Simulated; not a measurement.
## CeAl3Cu: parallel and opposed starts

A self-consistent run ends on one state, which hangs on the start. Several orders of CeAl3Cu are therefore started and their energies compared.

Method: PBE with U = 6 eV on Ce f; plane-wave spin-polarised DFT, collinear, default PAW files, self-consistent single point.

## 1. The starting structure

The structure is tetragonal, space group I4mm (No. 107). Conventional cell: a = 4.227 Å, b = 4.227 Å, c = 10.624 Å, α = 90.00°, β = 90.00°, γ = 90.00°. Nearest to Ce lie 12 Al at 3.14 to 3.40 Å and 4 Cu at 3.31 Å. Nearest to Al lie 1 Cu at 2.39 Å and 4 Al at 2.70 Å and 4 Ce at 3.14 Å. Nearest to Al lie 2 Cu at 2.45 Å and 6 Al at 2.70 to 2.99 Å and 4 Ce at 3.39 to 3.40 Å. Nearest to Cu lie 5 Al at 2.39 to 2.45 Å and 4 Ce at 3.31 Å. Farther neighbours are not listed.

Coordinates:

```cif
data_structure
_symmetry_space_group_name_H-M 'P 1'
_symmetry_Int_Tables_number 1
_cell_length_a 6.0949
_cell_length_b 6.0949
_cell_length_c 6.0949
_cell_angle_alpha 139.424
_cell_angle_beta 139.424
_cell_angle_gamma 58.729
_cell_volume 94.89
loop_
_atom_site_label
_atom_site_type_symbol
_atom_site_fract_x
_atom_site_fract_y
_atom_site_fract_z
_atom_site_occupancy
Ce1 Ce 0.98403 0.98403 0.00000 1
Al2 Al 0.39269 0.39269 0.00000 1
Al3 Al 0.23473 0.73473 0.50000 1
Al4 Al 0.73473 0.23473 0.50000 1
Cu5 Cu 0.61810 0.61810 0.00000 1
```

## 2. Run 1 (ferro +)

The density is converged from the given moments; the state reached depends on that start.

All moments start parallel, the simplest order.

Input file input.yaml:

```yaml
crystal:
  lattice:
    - [-2.1133248, 2.1133248, 5.31179503]
    - [2.1133248, -2.1133248, 5.31179503]
    - [2.1133248, 2.1133248, -5.31179503]
  atoms:
    - { symbol: Ce, position: [0.98403421, 0.98403421, 0.0], spin: 1.0 }
    - { symbol: Al, position: [0.39268783, 0.39268783, 0.0] }
    - { symbol: Al, position: [0.23473363, 0.73473363, 0.5] }
    - { symbol: Al, position: [0.73473363, 0.23473363, 0.5] }
    - { symbol: Cu, position: [0.61810068, 0.61810068, 0.0] }
magnetization:
  spin_polarized: true
kpoints:
  mp_grid: { grid: [16, 16, 16] }
hamiltonian:
  xc: pbe
  hubbard: { sites: [{ species: Ce, l: f, u_eff: 6.0 }] }
scf:
  occupations: { method: fermi_dirac, width: 0.1 }
checkpoint:
  write: ground.run
  compress: false
  write_wavefunctions: false
  write_every: 100000
```

The run is started by

```console
> dft run input.yaml --threads 4 --pin off --max-ram 8192MiB --backend cpu --events-out ev --progress --plain --runs-dir out
```

Then come: run 2 (antiferro q=(1/2,1/2,1/2) +−); run 3 (antiferro q=(0,1/2,0) +−); order 4, typed as antiferro q=(0,0,1/2) +−; start 5: ferro +; start 6: antiferro q=(1/2,1/2,1/2) +−; the states side by side; do the couplings give these energies?. Settings of the main run: cutoff 420 eV, 16×16×16 k-mesh, Fermi-Dirac occupations, smearing width 0.1 eV, start orbitals atoms.

In doubt: a part-filled 4f shell, where there is one, can sit in one of many states (in some of the runs), so energies may not be the lowest and differences between runs may mislead; couplings from runs with rigid moments are approximate, which bears on exchange couplings and what follows from them; derivatives with an open 4f shell can jump between states (in some of the runs), which bears on exchange couplings and what follows from them.

**Question.** What will these runs give for the largest site moment in that state and net moment a cell in that state?

Of the runs that finished, the antiferromagnetic state from the start «antiferro q=(0,0,1/2) +−» lies lowest, with moments up to 0.990 μB, 0.19 meV a magnetic atom below the next, a ferromagnetic state. The two lowest states lie so close that the mesh, the functional or spin–orbit coupling could swap them. The moments on Ce change by no more than 1 % between the orders, so they keep their size.

- lowest state found: antiferromagnetic (started as antiferro q=(0,0,1/2) +−)
- largest site moment in that state: 0.990 μB
- net moment a cell in that state: 0 μB
- next state: ferromagnetic, 0.194 meV a magnetic atom higher

A coupling run on the lowest state with moments reads a negative rotation (-0.13 meV a cell at q = (0.00, 0.06, 0.38) of its cell, a point of a coarse mesh), so another order, collinear or not, may lie lower; for orders in the ranking the self-consistent energies outweigh this reading. The couplings rank the orders otherwise than the self-consistent runs; why was not tested. Not in the ranking, since the run did not finish: «antiferro q=(0,1/2,0) +−».

Measured cost of this study's runs, whether or not they are used above (PBE+U, spin-polarised, CeAl3Cu, cutoff 420 eV), all on 4 threads of Arm Neoverse V2, shared host:

| run | atoms | k-mesh | runs | wall time |
| --- | --- | --- | --- | --- |
| SCF | 5 | 16×16×16 | 2 | 3 to 3.4 min each |
| SCF | 10 | 8×16×16 | 1 | 2.6 min |
| SCF (stopped at its time limit) | 10 | 16×8×16 | 1 | 4.3 min |
| SCF | 10 | 16×16×8 | 1 | 4 min |
| SCF (stopped at its time limit) | 10 | 8×16×16 | 1 | 3.6 min |
| SCF, exchange couplings and bands, from a saved state | 10 | 16×16×8 | 1 | 20 min |

Each time is that of one step. Some steps read the files of earlier runs, which need not all be listed here.

[Logs and program files are shortened in this print: banners, set-up blocks, solver, clock and traceback lines can be left out without a mark of their own.]

[Logs are printed without paths, hosts, clocks, repeated set-up lines and the standing remarks that a program may print on its own settings, such as how far it seeks lower states.]

[Hosts, paths, dates, database ids (printed as entryN), source tags and the programs' standing remarks are cut or masked in the printed files.]

[Where a cell is said to come from a database of computed structures, the database is the Materials Project.]
